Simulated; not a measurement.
# AlRh (Pm-3m): phonons up a ladder of methods

Aim: how much do the phonons of AlRh (Pm-3m) hang on the functional and the potentials, and what does each cost?

Method: DFT PBEsol, scalar-relativistic, plane waves, PAW, in the first sound run; inputs show where later runs differ.

This is a report of a sequence of runs, with most program output left out.

## (1) Set-up

It takes space group Pm-3m (No. 221, cubic). Conventional cell: a = 2.977 Å, b = 2.977 Å, c = 2.977 Å, α = 90.00°, β = 90.00°, γ = 90.00°. Nearest to Al lie 8 Rh at 2.58 Å. Rh has 8 Al at 2.58 Å nearest. Farther neighbours are not listed.

## (2) Relaxation

The cell and atoms are relaxed, since residual forces and stress would shift the frequencies.

input.yaml

```yaml
crystal:
  lattice:
    - [2.97732247, 0.0, 0.0]
    - [0.0, 2.97732247, 0.0]
    - [0.0, 0.0, 2.97732247]
  atoms:
    - { symbol: Al, position: [0.0, 0.0, 0.0] }
    - { symbol: Rh, position: [0.5, 0.5, 0.5] }
kpoints:
  mp_grid: { grid: [12, 12, 12] }
hamiltonian:
  xc: pbesol
scf:
  occupations: { method: gaussian, width: 0.1 }
output:
  forces: true
  stress: true
  eigenvalues: true
  write_density: true
  write_potential: true
  elf: true
  volumetric_format: npy
relax:
  adjacent_minimum: "off"
  f_tol: 0.005
  max_steps: 80
  cell: { stress_tol: 0.05 }
```

Run with:

```
$ dft run input.yaml --threads 4 --pin off --max-ram 7168MiB --backend cpu --events-out ev --progress --plain --runs-dir out
```

Wall time 1.8 s (4 threads of Intel Xeon Platinum 8488C (Sapphire Rapids), shared host); peak memory 0.4 GiB.

Relaxation path:

| step | energy less that of the first step (eV) | largest force component (eV/Å) | pressure (GPa) | volume (Å³) |
| --- | --- | --- | --- | --- |
| 1 | 0.0000 | 0.0000 | -1.11 | 26.39 |
| 2 | -0.0006 | 0.0000 | 0.19 | 26.23 |
| 3 | -0.0006 | 0.0000 | 0.00 | 26.25 |
| 4* | -0.0005 | 0.0000 | 0.00 | 26.25 |

Relaxation steps marked * repeat the geometry before them on a plane-wave basis chosen anew for their cell, so energy and pressure can jump there.

Forces are held to the 48 operations that the run works with; a distortion that breaks them can't arise in this run.

| conventional cell, symmetrised | before | after | change |
| --- | --- | --- | --- |
| a (Å) | 2.977 | 2.972 | -0.2 % |
| b (Å) | 2.977 | 2.972 | -0.2 % |
| c (Å) | 2.977 | 2.972 | -0.2 % |
| volume (Å³/atom) | 13.20 | 13.13 | -0.5 % |

The relaxed structure:

```xyz
2
Lattice="2.9721 0.0000 0.0000 0.0000 2.9721 0.0000 0.0000 0.0000 2.9721" Properties=species:S:1:pos:R:3 pbc="T T T"
Al    0.0000    0.0000    0.0000
Rh    1.4860    1.4860    1.4860
```

Numbers from this step:

```
pressure          : -0.002871 GPa
volume per atom   : 13.13 Å³
gap on the k-mesh : 0 eV
```

Electrostatic potential energy in the ac plane at fractional y = 0.500, with atoms of Rh within 0.2 Å of it. With pseudopotentials it is smooth inside the atoms' cores, unlike the true potential.

Ten even steps from '_' (-73 eV) to '@' (18 eV):
```
@@@@@@@@@@@@@@@@@@@@@@@@@@@@@@
@@@@@@@@@@@@@@@@@@@@@@@@@@@@@@
@@@@@@@@@@%%%%####%%%%@@@@@@@@
@@@@@@@@%%##++====++##%%@@@@@@
@@@@@@%%##==::....::==##%%@@@@
@@@@@@%%++::________::++%%@@@@
@@@@@@##==..________..==##@@@@
@@@@@@##==..________..==##@@@@
@@@@@@%%++::________::++%%@@@@
@@@@@@%%##==::....::==##%%@@@@
@@@@@@@@%%##++====++##%%@@@@@@
@@@@@@@@@@%%%%####%%%%@@@@@@@@
@@@@@@@@@@@@@@@@@@@@@@@@@@@@@@
@@@@@@@@@@@@@@@@@@@@@@@@@@@@@@
@@@@@@@@@@@@@@@@@@@@@@@@@@@@@@
```
Columns run along a (3.0 Å; values clipped at the 3rd and 97th percentile), rows up along c (3.0 Å). Atoms in or near the plane, at fractional coordinates: Rh at (0.50, 0.50).

ELF in the ac plane at fractional y = 0.500, with atoms of Rh within 0.2 Å of it. It is the smooth field of the valence electrons, not physical close to the nuclei.

Ten even steps from '_' (0.21) to '@' (0.78):
```
------::::............::::----
----::::..____________..::::--
--::::..____........____..::::
::::..__..--++++++++--..__..::
::..____--**%%%%%%%%**--____..
::..__..++%%@@@@@@@@%%++..__..
::..__..++%%@@@@@@@@%%++..__..
::..__..++%%@@@@@@@@%%++..__..
::..__..++%%@@@@@@@@%%++..__..
::..____--**%%%%%%%%**--____..
::::..__..--++++++++--..__..::
--::::..____........____..::::
----::::..____________..::::--
------::::............::::----
--------::::::::::::::::------
```
Columns run along a (3.0 Å), rows up along c (3.0 Å). Atoms in or near the plane, at fractional coordinates: Rh at (0.50, 0.50).

Valence density in the ac plane at fractional y = 0.500, with atoms of Rh within 0.2 Å of it. It is the smooth field of the valence electrons, not physical close to the nuclei.

Ten even steps from '_' (0 e/Å³) to '@' (14 e/Å³):
```
______________________________
______________________________
______________________________
____________..::::..__________
__________::--====--::________
________..--**####**--..______
________::==##@@@@##==::______
________::==##@@@@##==::______
________..--**####**--..______
__________::--====--::________
____________..::::..__________
______________________________
______________________________
______________________________
______________________________
```
Columns run along a (3.0 Å), rows up along c (3.0 Å). Atoms in or near the plane, at fractional coordinates: Rh at (0.50, 0.50).

In this step the volume went from 13.20 to 13.13 Å³/atom.

## (3) Relaxing to small forces for the phonons

Phonons need a cell at rest on their own settings, so the relaxation is repeated with tight tolerances on forces and stress on the k mesh and occupations of the first response run.

input.yaml, the sections that differ from step 2:

```yaml
crystal:
  lattice:
    - [2.9720644772, 0.0, 0.0]
    - [0.0, 2.9720644772, 0.0]
    - [0.0, 0.0, 2.9720644772]
  atoms:
    - { symbol: Al, position: [0.0, 0.0, 0.0] }
    - { symbol: Rh, position: [0.5, 0.5, 0.5] }
scf:
  occupations: { method: methfessel_paxton, width: 0.15 }
relax:
  adjacent_minimum: "off"
  f_tol: 0.001
  max_steps: 60
  cell: { stress_tol: 0.01 }
# kpoints, hamiltonian, output: as in step 2
```

It took 1.3 s on 4 threads; peak memory 0.41 GiB.

Little changed from the start: no atom moved by 0.005 Å and no cell edge by 0.1 %.

Numbers from this step:

```yaml
pressure: 0.003749 GPa
volume_per_atom: 13.12 Å³
```

Electrostatic potential energy in the ac plane at fractional y = 0.500, with atoms of Rh within 0.2 Å of it. With pseudopotentials it is smooth inside the atoms' cores, unlike the true potential.

Values in eV, 15 rows by 15 columns:
```
 17  17  17  17  17  17  17  16  16  17  17  17  17  17  17
 17  17  17  17  16  15  13  12  12  13  15  16  17  17  17
 18  17  17  15  13   9   2  -2  -2   2   9  13  15  17  17
 18  17  16  13   6  -8 -21 -30 -30 -21  -8   6  13  16  17
 18  17  15   9  -8 -29 -47 -56 -56 -47 -29  -8   9  15  17
 18  17  13   2 -21 -47 -65 -73 -73 -65 -47 -21   2  13  17
 18  16  12  -2 -30 -56 -73 -73 -73 -73 -56 -30  -2  12  16
 18  16  12  -2 -30 -56 -73 -73 -73 -73 -56 -30  -2  12  16
 18  17  13   2 -21 -47 -65 -73 -73 -65 -47 -21   2  13  17
 18  17  15   9  -8 -29 -47 -56 -56 -47 -29  -8   9  15  17
 18  17  16  13   6  -8 -21 -30 -30 -21  -8   6  13  16  17
 18  17  17  15  13   9   2  -2  -2   2   9  13  15  17  17
 17  17  17  17  16  15  13  12  12  13  15  16  17  17  17
 17  17  17  17  17  17  17  16  16  17  17  17  17  17  17
 17  17  17  18  18  18  18  18  18  18  18  18  18  17  17
```
Columns run along a (3.0 Å; values clipped at the 3rd and 97th percentile), rows up along c (3.0 Å). Atoms in or near the plane, at fractional coordinates: Rh at (0.50, 0.50).

Valence density in the ac plane at fractional y = 0.500, with atoms of Rh within 0.2 Å of it. It is the smooth field of the valence electrons, not physical close to the nuclei.

Ten even steps from '_' (0 e/Å³) to '@' (14 e/Å³):
```
______________________________
______________________________
______________________________
____________..::::..__________
__________::--====--::________
________..--**####**--..______
________::==##@@@@##==::______
________::==##@@@@##==::______
________..--**####**--..______
__________::--====--::________
____________..::::..__________
______________________________
______________________________
______________________________
______________________________
```
Columns run along a (3.0 Å), rows up along c (3.0 Å). Atoms in or near the plane, at fractional coordinates: Rh at (0.50, 0.50).

ELF in the ac plane at fractional y = 0.500, with atoms of Rh within 0.2 Å of it. It is the smooth field of the valence electrons, not physical close to the nuclei.

Values, 15 rows by 15 columns:
```
0.41 0.40 0.39 0.37 0.34 0.31 0.28 0.27 0.27 0.28 0.31 0.34 0.37 0.39 0.40
0.41 0.39 0.36 0.32 0.28 0.24 0.22 0.21 0.21 0.22 0.24 0.28 0.32 0.36 0.39
0.39 0.37 0.32 0.27 0.25 0.26 0.29 0.30 0.30 0.29 0.26 0.25 0.27 0.32 0.37
0.37 0.34 0.28 0.25 0.30 0.41 0.49 0.53 0.53 0.49 0.41 0.30 0.25 0.28 0.34
0.35 0.31 0.24 0.26 0.41 0.58 0.67 0.70 0.70 0.67 0.58 0.41 0.26 0.24 0.31
0.34 0.28 0.22 0.29 0.49 0.67 0.75 0.76 0.76 0.75 0.67 0.49 0.29 0.22 0.28
0.33 0.27 0.21 0.30 0.53 0.70 0.76 0.78 0.78 0.76 0.70 0.53 0.30 0.21 0.27
0.33 0.27 0.21 0.30 0.53 0.70 0.76 0.78 0.78 0.76 0.70 0.53 0.30 0.21 0.27
0.34 0.28 0.22 0.29 0.49 0.67 0.75 0.76 0.76 0.75 0.67 0.49 0.29 0.22 0.28
0.35 0.31 0.24 0.26 0.41 0.58 0.67 0.70 0.70 0.67 0.58 0.41 0.26 0.24 0.31
0.37 0.34 0.28 0.25 0.30 0.41 0.49 0.53 0.53 0.49 0.41 0.30 0.25 0.28 0.34
0.39 0.37 0.32 0.27 0.25 0.26 0.29 0.30 0.30 0.29 0.26 0.25 0.27 0.32 0.37
0.41 0.39 0.36 0.32 0.28 0.24 0.22 0.21 0.21 0.22 0.24 0.28 0.32 0.36 0.39
0.41 0.40 0.39 0.37 0.34 0.31 0.28 0.27 0.27 0.28 0.31 0.34 0.37 0.39 0.40
0.40 0.41 0.41 0.39 0.37 0.35 0.34 0.33 0.33 0.34 0.35 0.37 0.39 0.41 0.41
```
Columns run along a (3.0 Å), rows up along c (3.0 Å). Atoms in or near the plane, at fractional coordinates: Rh at (0.50, 0.50).

The forces vanish by symmetry and the pressure is 0.004 GPa, within the tolerances set. The cell now holds 13.12 Å³/atom.

## (4) Phonons at this level, cutoff 420 eV, level PBEsol, PAW

Phonons at the base level, against which the other rungs are read.

input.yaml

```yaml
crystal:
  lattice:
    - [2.971933836, 0.0, 0.0]
    - [0.0, 2.971933836, 0.0]
    - [0.0, 0.0, 2.971933836]
  atoms:
    - { symbol: Al, position: [0.0, 0.0, 0.0] }
    - { symbol: Rh, position: [0.5, 0.5, 0.5] }
kpoints:
  mp_grid: { grid: [12, 12, 12] }
hamiltonian:
  xc: pbesol
scf:
  occupations: { method: methfessel_paxton, width: 0.15 }
output:
  eigenvalues: true
phonons:
  method: dfpt
  qmesh: [2, 2, 2]
  temperatures: { t_max: 1000, t_step: 50 }
  qpath:
    path:
      - [[0.0, 0.0, 0.0], [0.0, 0.5, 0.0], [0.5, 0.5, 0.0], [0.0, 0.0, 0.0], [0.5, 0.5, 0.5], [0.0, 0.5, 0.0]]
      - [[0.5, 0.5, 0.5], [0.5, 0.5, 0.0]]
    npoints: 10
```

Run time: 18 s. Hardware: 4 threads; peak memory 0.74 GiB; 65 s of CPU time.

This step gave:

```
sum-rule residual before enforcement                       : 1.63e-4 eV/Å²
lowest frequency on the path                               : 0 cm⁻¹
point group                                                : m-3m
highest frequency on the path or at a solved wavevector    : 413.4 cm⁻¹
mean frequency                                             : 238.7 cm⁻¹
highest optical mode at the zone centre (no LO-TO term)    : 288.5 cm⁻¹
lowest optical zone-centre mode                            : 288.5 cm⁻¹
lowest mode on the q mesh (acoustic modes at Γ apart)      : 138.7 cm⁻¹
edges of the widest gap between branches, on path and mesh : 221.8, 259 cm⁻¹
```

Patterns of degenerate modes are one choice out of their space. Modes at Γ, with each element's share of the kinetic energy:

| mode | frequency (cm⁻¹) | symmetry | Al % | Rh % |
| --- | --- | --- | --- | --- |
| 1 | 0.0 | acoustic | 21 | 79 |
| 2 | 0.0 | acoustic | 21 | 79 |
| 3 | 0.0 | acoustic | 21 | 79 |
| 4 | 288.5 | T1u | 79 | 21 |
| 5 | 288.5 | T1u | 79 | 21 |
| 6 | 288.5 | T1u | 79 | 21 |

Displacements in mode 6 (288.5 cm⁻¹), the largest set to 1:
```
Al1  0.00  0.02  1.00
Rh2  0.00 -0.01 -0.26
```

Interpolated from a 2×2×2 q mesh, rough between the solved points. The phonon branches at the labelled points (cm⁻¹):

| point | branch 1 | branch 2 | branch 3 | branch 4 | branch 5 | branch 6 |
| --- | --- | --- | --- | --- | --- | --- |
| Γ | 0 | 0 | 0 | 288 | 288 | 288 |
| halfway | 96 | 96 | 164 | 285 | 285 | 353 |
| X | 139 | 139 | 222 | 281 | 281 | 413 |
| halfway | 146 | 164 | 189 | 270 | 316 | 374 |
| M | 152 | 167 | 167 | 259 | 340 | 340 |
| halfway | 122 | 137 | 182 | 279 | 321 | 343 |
| Γ | 0 | 0 | 0 | 288 | 288 | 288 |
| halfway | 156 | 156 | 173 | 314 | 323 | 323 |
| R | 201 | 201 | 201 | 334 | 334 | 334 |
| halfway | 160 | 180 | 184 | 298 | 317 | 355 |
| X | 139 | 139 | 222 | 281 | 281 | 413 |
| jump to R | 201 | 201 | 201 | 334 | 334 | 334 |
| halfway | 178 | 185 | 185 | 299 | 337 | 337 |
| M | 152 | 167 | 167 | 259 | 340 | 340 |

Acoustic zeros apart, the lowest mode solved is real, 139 cm⁻¹.

## (5) Relaxation at the next level, cutoff 420 eV, level LDA, PAW

LDA is the simplest rung. It overbinds, so a smaller cell is to be expected. The cell is relaxed at this level first, starting from the base cell; the level goes from PBEsol, PAW to LDA, PAW.

This step: DFT LDA, scalar-relativistic, plane waves, PAW.

input.yaml, the sections that differ from step 4:

```yaml
hamiltonian:
  xc: lda
output:
  forces: true
  stress: true
  eigenvalues: true
relax:
  adjacent_minimum: "off"
  f_tol: 0.001
  max_steps: 60
  cell: { stress_tol: 0.01 }
# crystal, kpoints, scf: as in step 4
# phonons: removed
```

Wall time 3.6 s (4 threads); peak memory 0.4 GiB.

Relaxation path:

| step | energy less that of the first step (eV) | largest force component (eV/Å) | pressure (GPa) | volume (Å³) |
| --- | --- | --- | --- | --- |
| 1 | 0.0000 | 0.0000 | -5.04 | 26.25 |
| 2 | -0.0099 | 0.0000 | 0.91 | 25.54 |
| 3 | -0.0101 | 0.0000 | -0.04 | 25.64 |
| 4 | -0.0101 | 0.0000 | 0.00 | 25.64 |
| 5* | -0.0098 | 0.0000 | -0.01 | 25.64 |
| 6 | -0.0098 | 0.0000 | 0.00 | 25.64 |
| 7* | -0.0098 | 0.0000 | 0.00 | 25.64 |

Relaxation steps marked * repeat the geometry before them on a plane-wave basis chosen anew for their cell, so energy and pressure can jump there.

The run keeps the 48 symmetry operations that it works with, so distortions that break them were not tested.

| conventional cell, symmetrised | before | after | change |
| --- | --- | --- | --- |
| a (Å) | 2.972 | 2.949 | -0.8 % |
| b (Å) | 2.972 | 2.949 | -0.8 % |
| c (Å) | 2.972 | 2.949 | -0.8 % |
| volume (Å³/atom) | 13.12 | 12.82 | -2.3 % |

Final coordinates:

```xyz
2
Lattice="2.9487 0.0000 0.0000 0.0000 2.9487 0.0000 0.0000 0.0000 2.9487" Properties=species:S:1:pos:R:3 pbc="T T T"
Al    0.0000    0.0000    0.0000
Rh    1.4743    1.4743    1.4743
```

This step gave:

* pressure: 6.00e-6 GPa
* volume per atom: 12.82 Å³

The volume is 12.82 Å³/atom, -2.3 % against the base level.

The cell shrank by 2.3 % in volume.

## (6) Phonons at this level, cutoff 420 eV, level LDA, PAW

Phonons at this level's own cell.

input.yaml

```yaml
crystal:
  lattice:
    - [2.9486559041, 0.0, 0.0]
    - [0.0, 2.9486559041, 0.0]
    - [0.0, 0.0, 2.9486559041]
  atoms:
    - { symbol: Al, position: [0.0, 0.0, 0.0] }
    - { symbol: Rh, position: [0.5, 0.5, 0.5] }
kpoints:
  mp_grid: { grid: [12, 12, 12] }
hamiltonian:
  xc: lda
scf:
  occupations: { method: methfessel_paxton, width: 0.15 }
output:
  eigenvalues: true
phonons:
  method: dfpt
  qmesh: [2, 2, 2]
  temperatures: { t_max: 1000, t_step: 50 }
  qpath:
    path:
      - [[0.0, 0.0, 0.0], [0.0, 0.5, 0.0], [0.5, 0.5, 0.0], [0.0, 0.0, 0.0], [0.5, 0.5, 0.5], [0.0, 0.5, 0.0]]
      - [[0.5, 0.5, 0.5], [0.5, 0.5, 0.0]]
    npoints: 10
```

Run time: 17 s. Hardware: 4 threads; peak memory 0.73 GiB; 61 s of CPU time.

The highest optical mode at the zone centre (no LO-TO term) is 292.2 cm⁻¹, +3.8 cm⁻¹ against the base run, at a volume -2.3 % from the base. Acoustic zeros apart, the lowest mode solved is real, 140 cm⁻¹.

## (7) Relaxation at the next level, cutoff 1197.3 eV, level LDA, NC

LDA is the simplest rung. It overbinds, so a smaller cell is to be expected. Norm-conserving potentials are used, which need a higher cutoff. The cell is relaxed at this level first, starting from the base cell; the level goes from PBEsol, PAW to LDA, NC, with a cutoff of 1197 eV. More than one thing changes, so a shift can't be laid on one alone.

This step: DFT LDA, scalar-relativistic, plane waves, norm-conserving pseudopotentials.

input.yaml

```yaml
crystal:
  lattice:
    - [2.971933836, 0.0, 0.0]
    - [0.0, 2.971933836, 0.0]
    - [0.0, 0.0, 2.971933836]
  atoms:
    - { symbol: Al, position: [0.0, 0.0, 0.0] }
    - { symbol: Rh, position: [0.5, 0.5, 0.5] }
kpoints:
  mp_grid: { grid: [12, 12, 12] }
hamiltonian:
  xc: lda
  pseudopotentials: { kind: nc }
scf:
  occupations: { method: methfessel_paxton, width: 0.15 }
output:
  forces: true
  stress: true
  eigenvalues: true
relax:
  adjacent_minimum: "off"
  f_tol: 0.001
  max_steps: 60
  cell: { stress_tol: 0.01 }
```

Run time: 10 s. Hardware: 4 threads; peak memory 0.48 GiB; 36 s of CPU time.

Step by step:

| step | energy less that of the first step (eV) | largest force component (eV/Å) | pressure (GPa) | volume (Å³) |
| --- | --- | --- | --- | --- |
| 1 | 0.0000 | 0.0000 | -5.32 | 26.25 |
| 2 | -0.0110 | 0.0000 | 0.94 | 25.50 |
| 3 | -0.0113 | 0.0000 | -0.04 | 25.61 |
| 4 | -0.0113 | 0.0000 | 0.00 | 25.60 |
| 5* | -0.0110 | 0.0000 | -0.03 | 25.60 |
| 6 | -0.0110 | 0.0000 | 0.00 | 25.60 |
| 7* | -0.0110 | 0.0000 | 0.00 | 25.60 |

Relaxation steps marked * repeat the geometry before them on a plane-wave basis chosen anew for their cell, so energy and pressure can jump there.

Forces are held to the 48 operations that the run works with; a distortion that breaks them can't arise in this run.

| conventional cell, symmetrised | before | after | change |
| --- | --- | --- | --- |
| a (Å) | 2.972 | 2.947 | -0.8 % |
| b (Å) | 2.972 | 2.947 | -0.8 % |
| c (Å) | 2.972 | 2.947 | -0.8 % |
| volume (Å³/atom) | 13.12 | 12.80 | -2.5 % |

The relaxed structure:

```
Al Rh
1.0
     2.94724    0.00000    0.00000
     0.00000    2.94724    0.00000
     0.00000    0.00000    2.94724
Al Rh
1 1
Direct
  0.00000 0.00000 0.00000
  0.50000 0.50000 0.50000
```

The volume is 12.80 Å³/atom, -2.5 % against the base level.

## (8) Phonons at this level, cutoff 1197.3 eV, level LDA, NC

input.yaml, the sections that differ from step 7:

```yaml
crystal:
  lattice:
    - [2.947236073, 0.0, 0.0]
    - [0.0, 2.947236073, 0.0]
    - [0.0, 0.0, 2.947236073]
  atoms:
    - { symbol: Al, position: [0.0, 0.0, 0.0] }
    - { symbol: Rh, position: [0.5, 0.5, 0.5] }
output:
  eigenvalues: true
phonons:
  method: dfpt
  qmesh: [2, 2, 2]
  temperatures: { t_max: 1000, t_step: 50 }
  qpath:
    path:
      - [[0.0, 0.0, 0.0], [0.0, 0.5, 0.0], [0.5, 0.5, 0.0], [0.0, 0.0, 0.0], [0.5, 0.5, 0.5], [0.0, 0.5, 0.0]]
      - [[0.5, 0.5, 0.5], [0.5, 0.5, 0.0]]
    npoints: 10
# kpoints, hamiltonian, scf: as in step 7
# relax: removed
```

It took 48 s on 4 threads; peak memory 1.4 GiB; 3 min of CPU time.

The highest optical mode at the zone centre (no LO-TO term) is 292.9 cm⁻¹, +4.4 cm⁻¹ against the base run, at a volume -2.5 % from the base. Acoustic zeros apart, the lowest mode solved is real, 140 cm⁻¹.

(Part 1 of 2 ends here.)

[Logs are printed without paths, hosts, clocks, repeated set-up lines and the standing remarks that a program may print on its own settings, such as how far it seeks lower states.]

[Hosts, paths, dates, database ids (printed as entryN), source tags and the programs' standing remarks are cut or masked in the printed files.]
